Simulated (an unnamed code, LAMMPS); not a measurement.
## A vacancy of Si at several sites of glassy 65SiO2-29K2O-6TiO2 (mol %) (93 atoms)

Aim: make a vacancy of Si at several sites of glassy 65SiO2-29K2O-6TiO2 (mol %) (93 atoms), relax each, and compare their energies.

Method: Kohn-Sham DFT, PBE, PAW (set soft_2), plane waves, in the unnamed code.

## Step 1: Starting point

The cell holds 93 atoms: 20 Si, 18 K, 2 Ti and 53 O. Its edges and angles: a = 11.331 Å, b = 11.331 Å, c = 11.331 Å, α = 90.0°, β = 90.0°, γ = 90.0°. 93 atoms (20 Si, 18 K, 2 Ti, 53 O) placed at random at 2.48 g/cm³, melted at 4000 K for 10 ps at fixed volume with the Morse and Coulomb pair potential with partial charges (Pedone, Malavasi, Menziani, Cormack and Segre, J. Phys. Chem. B 110, 11780 (2006)). Quenched from 4000 K to 300 K at 50 K/ps and fixed volume, held 10 ps at zero pressure.

Limits known from the start: The quench rate of 50 K/ps is many orders above laboratory rates, so the cell is likely richer in defects and strain than a real sample. The starting topology of bonds comes from the classical model, and needn't be the one that DFT or experiment would give. The Brillouin zone is sampled at Γ only, in a cell whose shortest periodic width is 11 Å.

## Step 2: Single point at the start

The forces at the start show how far the geometry lies from a minimum of this functional.

File input.yaml:

```yaml
crystal:
  lattice:
    - [11.33118, 0.0, 0.0]
    - [0.0, 11.33118, 0.0]
    - [0.0, 0.0, 11.33118]
  atoms:
    - { symbol: Si, position: [0.98645, 0.02582, 0.02804] }
    - { symbol: Si, position: [0.45877, 0.91533, 0.37526] }
    - { symbol: Si, position: [0.40528, 0.69911, 0.97996] }
    - { symbol: Si, position: [0.19791, 0.53698, 0.86692] }
    - { symbol: Si, position: [0.26793, 0.85718, 0.55509] }
    - { symbol: Si, position: [0.47787, 0.48676, 0.4286] }
    - { symbol: Si, position: [0.07667, 0.46406, 0.46348] }
    - { symbol: Si, position: [0.031, 0.86828, 0.40441] }
    - { symbol: Si, position: [0.63217, 0.44526, 0.65117] }
    - { symbol: Si, position: [0.68164, 0.29146, 0.05739] }
    - { symbol: Si, position: [0.26936, 0.37327, 0.32338] }
    - { symbol: Si, position: [0.89802, 0.43467, 0.68145] }
    - { symbol: Si, position: [0.27691, 0.5977, 0.60637] }
    - { symbol: Si, position: [0.62562, 0.88378, 0.58619] }
    - { symbol: Si, position: [0.80609, 0.70452, 0.44928] }
    - { symbol: Si, position: [0.50747, 0.27452, 0.8399] }
    - { symbol: Si, position: [0.58554, 0.69574, 0.76082] }
    - { symbol: Si, position: [0.95757, 0.66696, 0.82812] }
    - { symbol: Si, position: [0.8735, 0.23103, 0.86206] }
    - { symbol: Si, position: [0.67486, 0.05259, 0.80126] }
    - { symbol: K, position: [0.00835, 0.3345, 0.09044] }
    - { symbol: K, position: [0.21929, 0.03529, 0.20015] }
    - { symbol: K, position: [0.26377, 0.7087, 0.25821] }
    - { symbol: K, position: [0.18438, 0.28659, 0.69226] }
    - { symbol: K, position: [0.38958, 0.42662, 0.09475] }
    - { symbol: K, position: [0.71372, 0.53303, 0.96244] }
    - { symbol: K, position: [0.18276, 0.84334, 0.82168] }
    - { symbol: K, position: [0.93511, 0.98297, 0.64813] }
    - { symbol: K, position: [0.52118, 0.98927, 0.09337] }
    - { symbol: K, position: [0.95236, 0.6588, 0.19701] }
    - { symbol: K, position: [0.39788, 0.14876, 0.55053] }
    - { symbol: K, position: [0.34417, 0.0285, 0.87584] }
    - { symbol: K, position: [0.78128, 0.43784, 0.36021] }
    - { symbol: K, position: [0.60971, 0.19035, 0.33295] }
    - { symbol: K, position: [0.78348, 0.98163, 0.23405] }
    - { symbol: K, position: [0.19971, 0.22409, 0.99251] }
    - { symbol: K, position: [0.03464, 0.1972, 0.33692] }
    - { symbol: K, position: [0.12316, 0.77862, 0.06443] }
    - { symbol: Ti, position: [0.76515, 0.82413, 0.96835] }
    - { symbol: Ti, position: [0.58753, 0.69673, 0.22513] }
    - { symbol: O, position: [0.34567, 0.85467, 0.4294] }
    - { symbol: O, position: [0.47954, 0.65918, 0.09911] }
    - { symbol: O, position: [0.93431, 0.32829, 0.77587] }
    - { symbol: O, position: [0.28948, 0.73639, 0.61772] }
    - { symbol: O, position: [0.25063, 0.4927, 0.26941] }
    - { symbol: O, position: [0.55908, 0.13692, 0.82495] }
    - { symbol: O, position: [0.09437, 0.84355, 0.28113] }
    - { symbol: O, position: [0.3437, 0.82011, 0.00322] }
    - { symbol: O, position: [0.89196, 0.69318, 0.95245] }
    - { symbol: O, position: [0.65614, 0.98604, 0.67864] }
    - { symbol: O, position: [0.29428, 0.96795, 0.63539] }
    - { symbol: O, position: [0.37371, 0.25712, 0.84445] }
    - { symbol: O, position: [0.96265, 0.14713, 0.93129] }
    - { symbol: O, position: [0.65833, 0.17206, 0.10784] }
    - { symbol: O, position: [0.6941, 0.77706, 0.10502] }
    - { symbol: O, position: [0.54902, 0.93047, 0.48106] }
    - { symbol: O, position: [0.18628, 0.35233, 0.43538] }
    - { symbol: O, position: [0.78971, 0.1346, 0.79262] }
    - { symbol: O, position: [0.99762, 0.42216, 0.57576] }
    - { symbol: O, position: [0.54782, 0.79233, 0.66557] }
    - { symbol: O, position: [0.11294, 0.98407, 0.99631] }
    - { symbol: O, position: [0.97128, 0.09837, 0.1422] }
    - { symbol: O, position: [0.42901, 0.04426, 0.33088] }
    - { symbol: O, position: [0.39575, 0.5431, 0.53479] }
    - { symbol: O, position: [0.00206, 0.47489, 0.35059] }
    - { symbol: O, position: [0.57136, 0.31972, 0.95883] }
    - { symbol: O, position: [0.40635, 0.37962, 0.3677] }
    - { symbol: O, position: [0.09542, 0.63428, 0.86004] }
    - { symbol: O, position: [0.51119, 0.58606, 0.33712] }
    - { symbol: O, position: [0.49063, 0.68225, 0.87194] }
    - { symbol: O, position: [0.16849, 0.56148, 0.5154] }
    - { symbol: O, position: [0.6867, 0.95508, 0.90287] }
    - { symbol: O, position: [0.76449, 0.39835, 0.66285] }
    - { symbol: O, position: [0.72546, 0.8101, 0.53357] }
    - { symbol: O, position: [0.95905, 0.78233, 0.74746] }
    - { symbol: O, position: [0.58555, 0.43186, 0.52032] }
    - { symbol: O, position: [0.95372, 0.98255, 0.40659] }
    - { symbol: O, position: [0.70764, 0.73903, 0.82393] }
    [... 9 atom lines left out ...]
    - { symbol: O, position: [0.25189, 0.53333, 0.72676] }
    - { symbol: O, position: [0.72709, 0.69879, 0.32159] }
    - { symbol: O, position: [0.93083, 0.75653, 0.42292] }
    - { symbol: O, position: [0.3021, 0.59884, 0.94782] }
    - { symbol: O, position: [0.79259, 0.28944, 0.95843] }
    - { symbol: O, position: [0.70135, 0.3958, 0.14576] }
kpoints:
  mp_grid: { grid: [1, 1, 1] }
hamiltonian:
  xc: pbe
scf:
  occupations: { method: fixed }
output:
  forces: true
```

Started as:

```
$ dft run input.yaml --threads 4 --pin off --max-ram 8192MiB --backend cpu --events-out ev --progress --plain --runs-dir out
```

Numbers of over 12 decimals in the logs are rounded to 6 here.

The program printed:

```text
Engine: dft, aarch64-unknown-linux-gnu
Pseudopotentials: kind: paw
Pseudopotential: Si, paw, valence charge 4, recommended cutoff 420 eV (normal), Si.paw
Pseudopotential: K, paw, valence charge 9, recommended cutoff 420 eV (normal), K.paw
Pseudopotential: Ti, paw, valence charge 12, recommended cutoff 420 eV (normal), Ti.paw
Pseudopotential: O, paw, valence charge 6, recommended cutoff 420 eV (normal), O.paw
[... 5 lines on functional and potentials left out ...]
Crystal: 93 atoms, lattice volume = 1454.874 Å³
Basis set: ecut = 420 eV, 28425 PW (Γ), exchange–correlation on 160×160×160 points (8 copies of the dense FFT grid, shifted against one another)
Bands: 385, of which v1, the nominal top of the filled ones, is band 292 counted from 1 (291 counted from 0)
Symmetry: 1 space group operations
Space group: P1 (ITA 1), of the structure as read, at distance tolerance 1.1e-4 Å
k-points: 1
[... 9 lines on functional and potentials left out ...]
Initial density: superposition of atomic densities (neutral atoms: chi_scale 0, normalization atom), corrected by the library's trained network
Initial wavefunctions: pseudopotential atomic-orbital guess
Functional: x = pbe(κ = 0.804, μ = 0.219515), c = pbe(β = 0.066725)
SCF iter   1: F=—  HF=-75561.067187 eV  |F-HF|=—  |Δ(HF+E_count)|=         —  Δρ=2.47e-3  dr2=1.71e-1  ethr=1.77e-3  ⟨swp⟩=4.0  Hψ=1304  notcnv=0  defer=90
preconditioner: auto → Resta (q_TF=auto, 2.343 Å⁻¹)  ε∞=3.1  [insulator: Δε(μ)=1.824 eV  Ē_g=15.352 eV  n_scr=304 (ndim 8)  ℏωp=22.5 eV  f_vac=0.147  ε∞_Penn≈3.1]
SCF iter   2: F=—  HF=-75561.045243 eV  |F-HF|=—  |Δ(HF+E_count)|=   2.19e-2  Δρ=1.43e-3  dr2=3.96e-2  ethr=2.92e-5  ⟨swp⟩=2.0  Hψ=610  notcnv=0  defer=91
SCF iter   3: F=—  HF=-75561.042478 eV  |F-HF|=—  |Δ(HF+E_count)|=   2.76e-3  Δρ=7.01e-4  dr2=1.42e-2  ethr=6.79e-6  ⟨swp⟩=2.0  Hψ=522  notcnv=0  defer=88
automatic band count: iteration 3 solves 382 bands in place of 385: the levels show a gap, and the empty bands left out lie too high to hold charge; the band table lists the bands solved (type scf.n_extra_bands for more)
SCF iter   4: F=—  HF=-75561.041090 eV  |F-HF|=—  |Δ(HF+E_count)|=   1.39e-3  Δρ=4.36e-4  dr2=4.01e-3  ethr=2.43e-6  ⟨swp⟩=2.0  Hψ=592  notcnv=0  defer=88
SCF iter   5: F=—  HF=-75561.040699 eV  |F-HF|=—  |Δ(HF+E_count)|=   3.91e-4  Δρ=2.06e-4  dr2=8.62e-4  ethr=6.87e-7  ⟨swp⟩=2.0  Hψ=592  notcnv=0  defer=88
SCF iter   6: F=—  HF=-75561.040730 eV  |F-HF|=—  |Δ(HF+E_count)|=   3.04e-5  Δρ=8.47e-5  dr2=1.26e-4  ethr=1.48e-7  ⟨swp⟩=2.0  Hψ=591  notcnv=0  defer=87
SCF iter   7: F=—  HF=-75561.040790 eV  |F-HF|=—  |Δ(HF+E_count)|=   6.04e-5  Δρ=2.87e-5  dr2=1.76e-5  ethr=2.16e-8  ⟨swp⟩=2.0  Hψ=529  notcnv=0  defer=86
SCF iter   8: F=—  HF=-75561.038553 eV  |F-HF|=—  |Δ(HF+E_count)|=   2.24e-3  Δρ=2.16e-5  dr2=7.89e-6  ethr=3.01e-9  ⟨swp⟩=2.0  Hψ=670  notcnv=0  defer=85
SCF iter   9: F=—  HF=-75561.038553 eV  |F-HF|=—  |Δ(HF+E_count)|=  1.16e-10  Δρ=9.97e-6  dr2=1.84e-6  ethr=1.35e-9  ⟨swp⟩=2.0  Hψ=590  notcnv=0  defer=85
SCF iter  10: F=—  HF=-75561.038553 eV  |F-HF|=—  |Δ(HF+E_count)|=   2.26e-7  Δρ=4.27e-6  dr2=2.98e-7  ethr=3.15e-10  ⟨swp⟩=2.0  Hψ=590  notcnv=0  defer=85
SCF iter  11: F=-75561.038553 eV  HF=-75561.038553 eV  |F-HF|=8.95e-9  |Δ(HF+E_count)|=   2.29e-8  Δρ=1.44e-6  dr2=4.08e-8  ethr=1.71e-11  ⟨swp⟩=4.0  Hψ=1201  notcnv=0
SCF 1 converged in 11 iterations: F = -75561.038553 eV  dr2 = 4.08e-8
  greatest PAW one-centre occupation: 0.999 electrons in one spin orbital (limit 2), on the Ti atom at site 38 (counted from 0), in its partial waves of l = 0
SCF converged after 11 iterations
Free energy (F): -75561.038553 eV
Harris-Foulkes:  -75561.038553 eV  (|F-HF|=8.95e-9)
Internal energy: -75561.038553 eV  (E = F + TS)
E sigma→0 (E₀):  -75561.038553 eV
Fermi energy:    4.895824 eV
--- Per-component energies (eV) ---
  E_band       = -3606.052488
  E_kinetic    = 15506.013400
  E_local      = -41772.116257  (includes V_loc(G=0)·N_el)
  E_nonlocal   = 3276.106370
  E_hartree    = 15730.393350
  E_xc         = -7712.165961
  E_vxc        = -9229.038598  (∫ρ·V_xc dr)
  E_paw        = -34842.697785  (= ΣΔE_a)
  E_vpaw       = -2847.932185  (= ΣTr[D̂ρ^β])
  E_aug_tail   = 0.134911  (compensation charges beyond the density's cutoff)
  E_ewald      = -25746.706582
  E_smearing   = -0.000000  (= −TS)
  E_closure    = -0.000000  (closes the sum)
  Σ components = -75561.038553   (vs F -75561.038553, Δ=0.00e0)
--- Forces (eV/Å), atoms counted from 1 ---
  atom   1  Si    -1.58636648     2.13634717    -1.44120705
  atom   2  Si    -0.31275814     1.03164680    -0.26330617
  atom   3  Si    -0.39163660    -1.26569318     0.95692412
  atom   4  Si     1.16603109     1.17279028    -0.80802124
  atom   5  Si    -0.94853349     2.57879696    -2.43354910
  atom   6  Si    -0.99754990     0.85396762     2.84807703
  atom   7  Si     2.83613068    -0.34752647    -0.11342603
  atom   8  Si    -0.29554786    -1.46304847    -0.40283285
  atom   9  Si    -0.34982512    -0.49806742     0.78529999
  atom  10  Si     0.16555822     2.07681967    -2.80212164
  atom  11  Si    -0.89263562    -1.32686073    -1.05251987
  atom  12  Si     1.66961983     1.30180616     0.41483181
  atom  13  Si     0.32298993    -2.09056435    -3.80557208
  atom  14  Si    -0.67341164    -1.68375220     1.87403188
[...]
atom  92  O     -0.29576941     1.91697334     1.11651247
  atom  93  O      0.28158670     1.43508753     1.01080098
  max |Σ_I F_I| component: 5.75e-5 eV/Å
```

The job ended after 16 s (4 threads of Arm Neoverse V1, shared host; peak memory 1.8 GiB; 59 s of CPU time).

The r.m.s. force at the start is 1.3 eV/Å.

## Step 3: Relaxation

With the cell held, the atoms are moved downhill towards a nearby minimum.

File input.yaml:

```yaml
crystal:
  lattice:
    - [11.33118, 0.0, 0.0]
    - [0.0, 11.33118, 0.0]
    - [0.0, 0.0, 11.33118]
  atoms:
    [... the 93 atom lines of step 2 ...]
kpoints:
  mp_grid: { grid: [1, 1, 1] }
hamiltonian:
  xc: pbe
scf:
  occupations: { method: fixed }
output:
  forces: true
relax:
  f_tol: 0.05
  max_steps: 120
```

The program printed:

```text
[...]
Crystal: 93 atoms, lattice volume = 1454.874 Å³
Basis set: ecut = 420 eV, 28425 PW (Γ), exchange–correlation on 160×160×160 points (8 copies of the dense FFT grid, shifted against one another)
Bands: 385, of which v1, the nominal top of the filled ones, is band 292 counted from 1 (291 counted from 0)
Symmetry: 1 space group operations
[...]
k-points: 1
[...]
SCF iter   1: F=—  HF=-75561.067188 eV  |F-HF|=—  |Δ(HF+E_count)|=         —  Δρ=2.47e-3  dr2=1.71e-1  ethr=1.77e-3  ⟨swp⟩=4.0  Hψ=1304  notcnv=0  defer=90
[...]
SCF iter   7: F=-75561.038548 eV  HF=-75561.038546 eV  |F-HF|=2.07e-6  |Δ(HF+E_count)|=   1.77e-5  Δρ=2.83e-5  dr2=1.72e-5  ethr=1.07e-8  ⟨swp⟩=2.0  Hψ=1207  notcnv=0
SCF 1 converged in 7 iterations: F = -75561.038548 eV  dr2 = 1.72e-5
[...]
relax step   1: F+E_penalty+E_count = -75561.03854799 eV  Δ(F+E_penalty+E_count) = +0.000e0 eV  max|allowed force component| = 5.163e0 eV/Å  Δτ_max = 0.0000 Å  (7 SCF iters, dr2 threshold 6.25e-5 eV, accepted)
[... from here on, the SCF cycles and remarks between the steps are left out ...]
relax step   2: F+E_penalty+E_count = -75565.82003033 eV  Δ(F+E_penalty+E_count) = -4.781e0 eV  max|allowed force component| = 2.581e0 eV/Å  Δτ_max = 0.1903 Å  (8 SCF iters, dr2 threshold 1.00e-4 eV, accepted)
relax step   3: F+E_penalty+E_count = -75568.45471277 eV  Δ(F+E_penalty+E_count) = -2.635e0 eV  max|allowed force component| = 1.169e0 eV/Å  Δτ_max = 0.1949 Å  (8 SCF iters, dr2 threshold 1.00e-4 eV, accepted)
relax step   4: F+E_penalty+E_count = -75569.10762676 eV  Δ(F+E_penalty+E_count) = -6.529e-1 eV  max|allowed force component| = 7.197e-1 eV/Å  Δτ_max = 0.1959 Å  (8 SCF iters, dr2 threshold 1.00e-4 eV, accepted)
relax step   5: F+E_penalty+E_count = -75569.45142730 eV  Δ(F+E_penalty+E_count) = -3.438e-1 eV  max|allowed force component| = 4.383e-1 eV/Å  Δτ_max = 0.1951 Å  (8 SCF iters, dr2 threshold 1.00e-4 eV, accepted)
relax step   6: F+E_penalty+E_count = -75569.62150115 eV  Δ(F+E_penalty+E_count) = -1.701e-1 eV  max|allowed force component| = 3.339e-1 eV/Å  Δτ_max = 0.2000 Å  (8 SCF iters, dr2 threshold 7.13e-5 eV, accepted)
relax step   7: F+E_penalty+E_count = -75569.73626533 eV  Δ(F+E_penalty+E_count) = -1.148e-1 eV  max|allowed force component| = 3.047e-1 eV/Å  Δτ_max = 0.1955 Å  (8 SCF iters, dr2 threshold 4.14e-5 eV, accepted)
relax step   8: F+E_penalty+E_count = -75569.80083039 eV  Δ(F+E_penalty+E_count) = -6.457e-2 eV  max|allowed force component| = 3.450e-1 eV/Å  Δτ_max = 0.1283 Å  (8 SCF iters, dr2 threshold 5.39e-5 eV, accepted)
relax step   9: F+E_penalty+E_count = -75569.87878916 eV  Δ(F+E_penalty+E_count) = -7.796e-2 eV  max|allowed force component| = 4.480e-1 eV/Å  Δτ_max = 0.2000 Å  (8 SCF iters, dr2 threshold 9.91e-5 eV, accepted)
relax step  10: F+E_penalty+E_count = -75569.96354226 eV  Δ(F+E_penalty+E_count) = -8.475e-2 eV  max|allowed force component| = 2.830e-1 eV/Å  Δτ_max = 0.0973 Å  (6 SCF iters, dr2 threshold 1.00e-4 eV, accepted)
relax step  11: F+E_penalty+E_count = -75570.04970252 eV  Δ(F+E_penalty+E_count) = -8.616e-2 eV  max|allowed force component| = 2.508e-1 eV/Å  Δτ_max = 0.2000 Å  (8 SCF iters, dr2 threshold 3.20e-5 eV, accepted)
relax step  12: F+E_penalty+E_count = -75570.10919238 eV  Δ(F+E_penalty+E_count) = -5.949e-2 eV  max|allowed force component| = 3.595e-1 eV/Å  Δτ_max = 0.2000 Å  (8 SCF iters, dr2 threshold 2.51e-5 eV, accepted)
relax step  13: F+E_penalty+E_count = -75570.15788628 eV  Δ(F+E_penalty+E_count) = -4.869e-2 eV  max|allowed force component| = 1.615e-1 eV/Å  Δτ_max = 0.0559 Å  (6 SCF iters, dr2 threshold 1.00e-4 eV, accepted)
relax step  14: F+E_penalty+E_count = -75570.16936115 eV  Δ(F+E_penalty+E_count) = -1.147e-2 eV  max|allowed force component| = 2.044e-1 eV/Å  Δτ_max = 0.2000 Å  (9 SCF iters, dr2 threshold 5.26e-6 eV, accepted)
relax step  15: F+E_penalty+E_count = -75570.20515705 eV  Δ(F+E_penalty+E_count) = -3.580e-2 eV  max|allowed force component| = 1.180e-1 eV/Å  Δτ_max = 0.0700 Å  (8 SCF iters, dr2 threshold 8.43e-6 eV, accepted)
relax step  16: F+E_penalty+E_count = -75570.20012691 eV  Δ(F+E_penalty+E_count) = +5.030e-3 eV  max|allowed force component| = 1.100e-1 eV/Å  Δτ_max = 0.1282 Å  (8 SCF iters, dr2 threshold 4.63e-6 eV, rejected (line search))
relax step  17: F+E_penalty+E_count = -75570.21595180 eV  Δ(F+E_penalty+E_count) = -1.079e-2 eV  max|allowed force component| = 4.024e-2 eV/Å  Δτ_max = 0.0618 Å  (10 SCF iters, accepted)
SCF converged after 10 iterations
Free energy (F): -75570.215952 eV
[...]
Internal energy: -75570.215952 eV  (E = F + TS)
E sigma→0 (E₀):  -75570.215952 eV
Fermi energy:    4.014578 eV
[...]
--- Forces (eV/Å), atoms counted from 1 ---
  atom   1  Si    -0.01724138     0.00771941     0.01653292
  atom   2  Si     0.01597699    -0.01054715     0.01139969
  atom   3  Si     0.01032969    -0.00810005    -0.04023428
  atom   4  Si    -0.00428663     0.02555409     0.00649695
  atom   5  Si     0.02052888     0.00243582     0.02599297
  atom   6  Si    -0.01970649    -0.01393760     0.01757718
  atom   7  Si     0.01628761    -0.01083499     0.00836986
  atom   8  Si     0.02941375    -0.00756069     0.00382535
  atom   9  Si     0.02934644     0.00262870    -0.00903130
  atom  10  Si     0.00771754    -0.00670386     0.00500817
  atom  11  Si    -0.00543288    -0.02126102    -0.00684248
  atom  12  Si    -0.00779279    -0.01497809    -0.02189804
  atom  13  Si    -0.00718302     0.02737986    -0.00892713
  atom  14  Si    -0.00521082    -0.00020248    -0.00582002
[...]
atom  92  O     -0.00234176     0.00970737     0.01040056
  atom  93  O     -0.00883629    -0.00939239    -0.01268976
  max |Σ_I F_I| component: 1.08e-4 eV/Å
--- Relaxed structure (17 steps of the walk, 16 accepted, 0 SCFs on fresh bases) ---
  F+E_penalty+E_count = -75570.21595180 eV   max|allowed force component| = 4.024e-2 eV/Å
  atoms:
    - { symbol: Si, position: [1.014064, 0.047097, 0.00942012] }
    - { symbol: Si, position: [0.462492, 0.916888, 0.375971] }
    - { symbol: Si, position: [0.411118, 0.709642, 0.989726] }
    - { symbol: Si, position: [0.206375, 0.553439, 0.865417] }
[...]
- { symbol: O, position: [0.691600, 0.381489, 0.146857] }
```

The job ended after 3.5 min (4 threads; peak memory 1.8 GiB; 14 min of CPU time).

The relaxation converged after 17 steps, 9.18 eV below its start, with a largest force component of 0.040 eV/Å.

[end of part 1 of 3]

[Logs are printed without paths, hosts, clocks, repeated set-up lines and the standing remarks that a program may print on its own settings, such as how far it seeks lower states.]

[Hosts, paths, dates, database ids (printed as entryN), source tags and the programs' standing remarks are cut or masked in the printed files.]
